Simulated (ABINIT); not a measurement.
# A GW run on BeTe (F-43m) in ABINIT, with inputs changed, part 2 of 3

What do changed inputs do to GW on BeTe (F-43m)?

ABINIT 10.8.3.22 (patched build); PBE and many-body steps on it, plane waves. Known limits of the many-body steps: not at the basis limit; exchange with frozen shells missing; no spin-orbit coupling; coarse k mesh.

So far. Step 3 (Base): The gap on the mesh goes from 1.86 eV to 3.04 eV, a correction of +1.17 eV. Step 5 (No symmetry in the self-energy): Against G0W0 in ABINIT (4×4×4 mesh, 24 bands, screening to 87.1 eV, Godby-Needs plasmon pole), the gap moves by +0.000 eV.

The database entry behind the starting cell differs from later determinations by our own check (an axis about 1.5 % short against later determinations), so it need not match the best structure at ambient conditions.

## (6) Smaller part of the screening matrix

Level of this step: G0W0 on PBE, plane waves, norm-conserving pseudopotentials (ABINIT).

The input, run.abi:

```
acell 3*1.0 Angstrom
rprim 
  0.000000000000 2.770000000000 2.770000000000
  2.770000000000 0.000000000000 2.770000000000
  2.770000000000 2.770000000000 -0.000000000000
ntypat 2
znucl 4 52
natom 2
typat 1 2
xred 
  0.000000000000 0.000000000000 0.000000000000
  0.250000000000 0.250000000000 0.250000000000
pp_dirpath "pseudos"
pseudos "Be.upf, Te.upf"
ecut 38
ngkpt 4 4 4
nshiftk 1
shiftk 0 0 0
kptopt 1
chksymbreak 0
istwfk *1
occopt 1
irdwfk 1
optdriver 4
nband 24
gwcalctyp 0
ecutsigx 38
symsigma 1
nkptgw 2
kptgw 
  0.0000000000 0.0000000000 0.0000000000
  0.5000000000 0.5000000000 0.0000000000
bdgw 
  8 13
  9 12
ecuteps 1.6
irdscr 1
ppmodel 1
indata_prefix "in"
outdata_prefix "out"
tmpdata_prefix "tmp"
```

The run is started by

```bash
$ abinit run.abi > log
```

The log of the run:

```text
.Version 10.8.3.22 of ABINIT. v10.8.2 released Aug 2026.

 Symmetries : space group F-4 3 m (#216); Bravais cF (face-center cubic)
[... echo of the input left out ...]
== DATASET  1 ==================================================================
-   mpi_nproc: 1, omp_nthreads: -1 (-1 if OMP is not activated)

--- !DatasetInfo
iteration_state: {dtset: 1, }
dimensions: {natom: 2, nkpt: 8, mband: 24, nsppol: 1, nspinor: 1, nspden: 1, mpw: 3250, }
cutoff_energies: {ecut:  38.0, pawecutdg:  -1.0, }
electrons: {nelect:   2.00000000E+01, charge:   0.00000000E+00, occopt:   1.00000000E+00, tsmear:   1.00000000E-02, }

 SIGMA: Calculation of the GW corrections

 Based on a program developped by R.W. Godby, V. Olevano, G. Onida, and L. Reining.
 Incorporated in ABINIT by V. Olevano, G.-M. Rignanese, and M. Torrent.
.Using double precision arithmetic ; gwpc =  8

[... cell and pseudopotentials left out ...]
--------------------------------------------------------------------------------

 ==== K-mesh for the wavefunctions ====
 Number of points in the irreducible wedge :     8
[... list of points left out ...]
 Together with 24 symmetry operations and time-reversal symmetry
 yields    64 points in the full Brillouin Zone.

 ==== Q-mesh for screening function ====
 Number of points in the irreducible wedge :     8
[... list of points left out ...]
 Together with 24 symmetry operations and time-reversal symmetry
 yields    64 points in the full Brillouin Zone.

 vcoul_init : cutoff-mode = AUXILIARY_FUNCTION
 q-points for optical limit:   1
     1)      0.000010    0.000020    0.000030
 setmesh: FFT mesh size selected  =    45x   45x   45
          total number of points  =        91125

 Number of electrons calculated from density =   20.0000; Expected =   20.0000
[...]
number of omega for Sigma on real axis              0
 max omega for Sigma on real axis  [eV]           0.00
 zcut for avoiding poles [eV]                     0.10

 EPSILON^-1 parameters (SCR file):
 dimension of the eps^-1 matrix on file             65
 dimension of the eps^-1 matrix used                27
 number of plane-waves for wavefunctions          3143
 number of bands                                    24
 number of q-points in IBZ                           8
 number of frequencies                               2
 number of real frequencies                          1
 number of imag frequencies                          1

 matrix elements of self-energy operator (all in [eV])

 Perturbative Calculation

--- !SelfEnergy_ee
iteration_state: {dtset: 1, }
kpoint     : [   0.000,    0.000,    0.000, ]
spin       : 1
KS_gap     :    3.606
QP_gap     :    5.215
Delta_QP_KS:    1.609
data: !SigmaeeData |
     Band     E0 <VxcDFT>   SigX SigC(E0)      Z dSigC/dE  Sig(E)    E-E0       E
        8   4.660 -12.670 -15.430   2.234   0.817  -0.224 -13.100  -0.430   4.230
        9   4.660 -12.670 -15.430   2.234   0.817  -0.224 -13.100  -0.430   4.230
       10   4.660 -12.670 -15.430   2.234   0.817  -0.224 -13.100  -0.430   4.230
[...]
--- !SelfEnergy_ee
iteration_state: {dtset: 1, }
kpoint     : [   0.500,    0.500,    0.000, ]
spin       : 1
KS_gap     :    4.687
QP_gap     :    5.956
Delta_QP_KS:    1.269
data: !SigmaeeData |
     Band     E0 <VxcDFT>   SigX SigC(E0)      Z dSigC/dE  Sig(E)    E-E0       E
[...]
11   6.524  -8.978  -4.985  -3.159   0.822  -0.217  -8.293   0.685   7.210
       12   7.282  -9.759  -5.510  -3.113   0.818  -0.223  -8.830   0.929   8.211

== END DATASET(S) ==============================================================
================================================================================

 -outvars: echo values of variables after computation  --------
           etotal      0.0000000000E+00
            nband          24
             nkpt           8
          spgroup         216
 [... the other variables as echoed above ...]

 Calculation completed.
```

It took 3.7 s on 1 MPI rank of Arm Neoverse V1, shared host; peak memory 0.23 GiB.

Numbers from this step:

```
G0W0 gap on the points computed              : 2.980 eV
starting gap on the mesh                     : 1.864 eV
k of the valence top                         : 0, 0, 0
k of the conduction bottom                   : 0.5, 0.5, 0
Z at the valence top                         : 0.817
Z at the conduction bottom                   : 0.822
least direct G0W0 gap on the computed points : 5.215 eV
```

## (7) Fewer bands in the self-energy

Changes to run.abi since step 6:

```diff
@@ -24,3 +24,3 @@
 optdriver 4
-nband 24
+nband 16
 gwcalctyp 0
@@ -35,3 +35,3 @@
   9 12
-ecuteps 1.6
+ecuteps 3.2
 irdscr 1
```

The run is started by

```bash
$ abinit run.abi > log
```

The log of the run:

```text
.Version 10.8.3.22 of ABINIT. v10.8.2 released Aug 2026.

 Symmetries : space group F-4 3 m (#216); Bravais cF (face-center cubic)
[... echo of the input left out ...]
== DATASET  1 ==================================================================
-   mpi_nproc: 1, omp_nthreads: -1 (-1 if OMP is not activated)

--- !DatasetInfo
iteration_state: {dtset: 1, }
dimensions: {natom: 2, nkpt: 8, mband: 16, nsppol: 1, nspinor: 1, nspden: 1, mpw: 3250, }
cutoff_energies: {ecut:  38.0, pawecutdg:  -1.0, }
electrons: {nelect:   2.00000000E+01, charge:   0.00000000E+00, occopt:   1.00000000E+00, tsmear:   1.00000000E-02, }

 SIGMA: Calculation of the GW corrections

 Based on a program developped by R.W. Godby, V. Olevano, G. Onida, and L. Reining.
 Incorporated in ABINIT by V. Olevano, G.-M. Rignanese, and M. Torrent.
.Using double precision arithmetic ; gwpc =  8

[... cell and pseudopotentials left out ...]
--------------------------------------------------------------------------------

 ==== K-mesh for the wavefunctions ====
 Number of points in the irreducible wedge :     8
[... list of points left out ...]
 Together with 24 symmetry operations and time-reversal symmetry
 yields    64 points in the full Brillouin Zone.

 ==== Q-mesh for screening function ====
 Number of points in the irreducible wedge :     8
[... list of points left out ...]
 Together with 24 symmetry operations and time-reversal symmetry
 yields    64 points in the full Brillouin Zone.

 vcoul_init : cutoff-mode = AUXILIARY_FUNCTION
 q-points for optical limit:   1
     1)      0.000010    0.000020    0.000030
 setmesh: FFT mesh size selected  =    45x   45x   45
          total number of points  =        91125

 Number of electrons calculated from density =   20.0000; Expected =   20.0000
[...]
number of omega for Sigma on real axis              0
 max omega for Sigma on real axis  [eV]           0.00
 zcut for avoiding poles [eV]                     0.10

 EPSILON^-1 parameters (SCR file):
 dimension of the eps^-1 matrix on file             65
 dimension of the eps^-1 matrix used                65
 number of plane-waves for wavefunctions          3143
 number of bands                                    24
 number of q-points in IBZ                           8
 number of frequencies                               2
 number of real frequencies                          1
 number of imag frequencies                          1

 matrix elements of self-energy operator (all in [eV])

 Perturbative Calculation

--- !SelfEnergy_ee
iteration_state: {dtset: 1, }
kpoint     : [   0.000,    0.000,    0.000, ]
spin       : 1
KS_gap     :    3.606
QP_gap     :    5.374
Delta_QP_KS:    1.768
data: !SigmaeeData |
     Band     E0 <VxcDFT>   SigX SigC(E0)      Z dSigC/dE  Sig(E)    E-E0       E
        8   4.660 -12.670 -15.430   2.736   0.822  -0.216 -12.690  -0.021   4.639
        9   4.660 -12.670 -15.430   2.736   0.822  -0.216 -12.690  -0.021   4.639
       10   4.660 -12.670 -15.430   2.736   0.822  -0.216 -12.690  -0.021   4.639
[...]
--- !SelfEnergy_ee
iteration_state: {dtset: 1, }
kpoint     : [   0.500,    0.500,    0.000, ]
spin       : 1
KS_gap     :    4.687
QP_gap     :    6.131
Delta_QP_KS:    1.444
data: !SigmaeeData |
     Band     E0 <VxcDFT>   SigX SigC(E0)      Z dSigC/dE  Sig(E)    E-E0       E
[...]
11   6.524  -8.978  -4.985  -2.593   0.832  -0.202  -7.814   1.164   7.688
       12   7.282  -9.759  -5.510  -2.522   0.828  -0.207  -8.328   1.431   8.713

== END DATASET(S) ==============================================================
================================================================================

 -outvars: echo values of variables after computation  --------
           etotal      0.0000000000E+00
            nband          16
             nkpt           8
          spgroup         216
 [... the other variables as echoed above ...]

 Calculation completed.
```

Wall time 3.9 s (1 MPI rank); peak memory 0.23 GiB.

This step gave:

- G0W0 gap on the points computed: 3.049 eV
- starting gap on the mesh: 1.864 eV
- k of the valence top: 0, 0, 0
- k of the conduction bottom: 0.5, 0.5, 0
- Z at the valence top: 0.822
- Z at the conduction bottom: 0.832
- least direct G0W0 gap on the computed points: 5.374 eV

## (8) Scissors in G

Changes to run.abi since step 7:

```diff
@@ -24,3 +24,3 @@
 optdriver 4
-nband 16
+nband 24
 gwcalctyp 0
@@ -38,2 +38,3 @@
 ppmodel 1
+mbpt_sciss 1.0 eV
 indata_prefix "in"
```

The run is started by

```bash
$ abinit run.abi > log
```

The log of the run:

```text
.Version 10.8.3.22 of ABINIT. v10.8.2 released Aug 2026.

 Symmetries : space group F-4 3 m (#216); Bravais cF (face-center cubic)
[... echo of the input left out ...]
== DATASET  1 ==================================================================
-   mpi_nproc: 1, omp_nthreads: -1 (-1 if OMP is not activated)

--- !DatasetInfo
iteration_state: {dtset: 1, }
dimensions: {natom: 2, nkpt: 8, mband: 24, nsppol: 1, nspinor: 1, nspden: 1, mpw: 3250, }
cutoff_energies: {ecut:  38.0, pawecutdg:  -1.0, }
electrons: {nelect:   2.00000000E+01, charge:   0.00000000E+00, occopt:   1.00000000E+00, tsmear:   1.00000000E-02, }

 SIGMA: Calculation of the GW corrections

 Based on a program developped by R.W. Godby, V. Olevano, G. Onida, and L. Reining.
 Incorporated in ABINIT by V. Olevano, G.-M. Rignanese, and M. Torrent.
.Using double precision arithmetic ; gwpc =  8

[... cell and pseudopotentials left out ...]
--------------------------------------------------------------------------------

 ==== K-mesh for the wavefunctions ====
 Number of points in the irreducible wedge :     8
[... list of points left out ...]
 Together with 24 symmetry operations and time-reversal symmetry
 yields    64 points in the full Brillouin Zone.

 ==== Q-mesh for screening function ====
 Number of points in the irreducible wedge :     8
[... list of points left out ...]
 Together with 24 symmetry operations and time-reversal symmetry
 yields    64 points in the full Brillouin Zone.

 vcoul_init : cutoff-mode = AUXILIARY_FUNCTION
 q-points for optical limit:   1
     1)      0.000010    0.000020    0.000030
 setmesh: FFT mesh size selected  =    45x   45x   45
          total number of points  =        91125

 Number of electrons calculated from density =   20.0000; Expected =   20.0000
[...]
max omega for Sigma on real axis  [eV]           0.00
 zcut for avoiding poles [eV]                     0.10
 scissor energy [eV]                              1.00

 EPSILON^-1 parameters (SCR file):
 dimension of the eps^-1 matrix on file             65
 dimension of the eps^-1 matrix used                65
 number of plane-waves for wavefunctions          3143
 number of bands                                    24
 number of q-points in IBZ                           8
 number of frequencies                               2
 number of real frequencies                          1
 number of imag frequencies                          1

 matrix elements of self-energy operator (all in [eV])

 Perturbative Calculation

--- !SelfEnergy_ee
iteration_state: {dtset: 1, }
kpoint     : [   0.000,    0.000,    0.000, ]
spin       : 1
KS_gap     :    3.606
QP_gap     :    5.359
Delta_QP_KS:    1.754
data: !SigmaeeData |
     Band     E0 <VxcDFT>   SigX SigC(E0)      Z dSigC/dE  Sig(E)    E-E0       E
        8   4.660 -12.670 -15.430   2.255   0.815  -0.227 -13.081  -0.412   4.248
        9   4.660 -12.670 -15.430   2.255   0.815  -0.227 -13.081  -0.412   4.248
       10   4.660 -12.670 -15.430   2.255   0.815  -0.227 -13.081  -0.412   4.248
[...]
--- !SelfEnergy_ee
iteration_state: {dtset: 1, }
kpoint     : [   0.500,    0.500,    0.000, ]
spin       : 1
KS_gap     :    4.687
QP_gap     :    6.128
Delta_QP_KS:    1.441
data: !SigmaeeData |
     Band     E0 <VxcDFT>   SigX SigC(E0)      Z dSigC/dE  Sig(E)    E-E0       E
[...]
11   6.524  -8.978  -4.985  -3.147   0.823  -0.216  -8.105   0.873   7.397
       12   7.282  -9.759  -5.510  -3.142   0.817  -0.223  -8.671   1.088   8.370

== END DATASET(S) ==============================================================
================================================================================

 -outvars: echo values of variables after computation  --------
           etotal      0.0000000000E+00
            nband          24
             nkpt           8
          spgroup         216
 [... the other variables as echoed above ...]

 Calculation completed.
```

Wall time 4.2 s (1 MPI rank); peak memory 0.23 GiB.

This step gave:

| Property | Result |
| --- | --- |
| G0W0 gap on the points computed | 3.149 eV |
| starting gap on the mesh | 1.864 eV |
| k of the valence top | 0, 0, 0 |
| k of the conduction bottom | 0.5, 0.5, 0 |
| Z at the valence top | 0.815 |
| Z at the conduction bottom | 0.823 |
| least direct G0W0 gap on the computed points | 5.36 eV |

## (9) More bands than the file holds

Changes to run.abi since step 8:

```diff
@@ -24,3 +24,3 @@
 optdriver 4
-nband 24
+nband 72
 gwcalctyp 0
@@ -38,3 +38,2 @@
 ppmodel 1
-mbpt_sciss 1.0 eV
 indata_prefix "in"
```

The run is started by

```bash
$ abinit run.abi > log
```

The log of the run:

```text
.Version 10.8.3.22 of ABINIT. v10.8.2 released Aug 2026.

 Symmetries : space group F-4 3 m (#216); Bravais cF (face-center cubic)
================================================================================
 Values of the parameters that define the memory need of the present run
     intxc =       0    ionmov =       0      iscf =       7    lmnmax =       6
     lnmax =       6     mgfft =      45  mpssoang =       3    mqgrid =    3001
     natom =       2  nloc_mem =       1    nspden =       1   nspinor =       1
    nsppol =       1      nsym =      24    n1xccc =    2501    ntypat =       2
    occopt =       1   xclevel =       2
-    mband =          72        mffmem =           1         mkmem =           8
       mpw =        3250          nfft =       91125          nkpt =           8
================================================================================
  Rough estimation (10% accuracy) of disk space for files :
================================================================================

--------------------------------------------------------------------------------
------------- Echo of variables that govern the present computation ------------
--------------------------------------------------------------------------------
 -outvars: echo values of preprocessed input variables --------
            acell      1.8897261259E+00  1.8897261259E+00  1.8897261259E+00 Bohr

             bdgw           8      13       9      12
      chksymbreak           0
             ecut      3.80000000E+01 Hartree
          ecuteps      3.20000000E+00 Hartree
         ecutsigx      3.80000000E+01 Hartree
          ecutwfn      3.80000000E+01 Hartree
-          fftalg         112
           irdscr           1
           irdwfk           1

[...]
cutoff_energies: {ecut:  38.0, pawecutdg:  -1.0, }
electrons: {nelect:   2.00000000E+01, charge:   0.00000000E+00, occopt:   1.00000000E+00, tsmear:   1.00000000E-02, }

 SIGMA: Calculation of the GW corrections

 Based on a program developped by R.W. Godby, V. Olevano, G. Onida, and L. Reining.
 Incorporated in ABINIT by V. Olevano, G.-M. Rignanese, and M. Torrent.
.Using double precision arithmetic ; gwpc =  8

 Real(R)+Recip(G) space primitive vectors, cartesian coordinates (Bohr,Bohr^-1):
 R(1)=  0.0000000  5.2345414  5.2345414  G(1)= -0.0955194  0.0955194  0.0955194
 R(2)=  5.2345414  0.0000000  5.2345414  G(2)=  0.0955194 -0.0955194  0.0955194
 R(3)=  5.2345414  5.2345414  0.0000000  G(3)=  0.0955194  0.0955194 -0.0955194
 Unit cell volume ucvol=  2.8685730E+02 bohr^3
 Angles (23,13,12)=  6.00000000E+01  6.00000000E+01  6.00000000E+01 degrees

--- Pseudopotential description ------------------------------------------------
- Be Generated using ONCVPSP code by D. R. Hamann
-  4.00000   4.00000  171031                  znucl, zion, pspdat
12 -101130 1 -1 1358                          pspcod,pspxc,lmax,lloc,mmax
     nproj     2     2     0
  pspatm : epsatm=    3.09777737
         --- l  ekb(1:nproj) -->
[...]
pspatm: atomic psp has been read  and splines computed

- Te Generated using ONCVPSP code by D. R. Hamann
- 52.00000  16.00000  171031                  znucl, zion, pspdat
12 -101130 2 -1 1294                          pspcod,pspxc,lmax,lloc,mmax
     nproj     2     2     2
  pspatm : epsatm=   36.72599971
         --- l  ekb(1:nproj) -->
[...]
1    5.734664    1.068640
             2   -5.988876   -1.858037
 pspatm: atomic psp has been read  and splines computed

   7.96475542E+02                                ecore*ucvol(ha*bohr**3)
--------------------------------------------------------------------------------

--- !ERROR
message: |
    Number of bands stored WFK file is less than required.
    WFK mband: 28, self-energy nband: 72

--- from the log ---
Number of bands stored WFK file is less than required.
    WFK mband: 28, self-energy nband: 72
```

The job ended after 1.4 s (1 MPI rank; peak memory 0.05 GiB).

The run stopped with an error after 1.4 s.

The program's words: Number of bands stored WFK file is less than required. WFK mband: 28, self-energy nband: 72

The fault put into this input: more bands than the file holds.

(Continued in part 3 of 3.)

[Paths, hosts, dates, memory and timing lines, banners, echoed tables and standing remarks are left out of the program output.]

[Logs are printed without paths, hosts, clocks, repeated set-up lines and the standing remarks that a program may print on its own settings, such as how far it seeks lower states.]

[Runs of the session that timed out or met a known fault of the program may be left out.]

[Hosts, paths, dates, database ids (printed as entryN), source tags and the programs' standing remarks are cut or masked in the printed files.]

[G0W0 gaps are taken among the corrected bands and points alone; a level outside them can change the order at an edge.]

[Where the unnamed code stands beside ABINIT at settings called matched, ABINIT's density can come from a denser mesh and the files from another edition; pairs whose starting gaps differed by over 0.03 eV were left out, so agreement reads better than it is.]
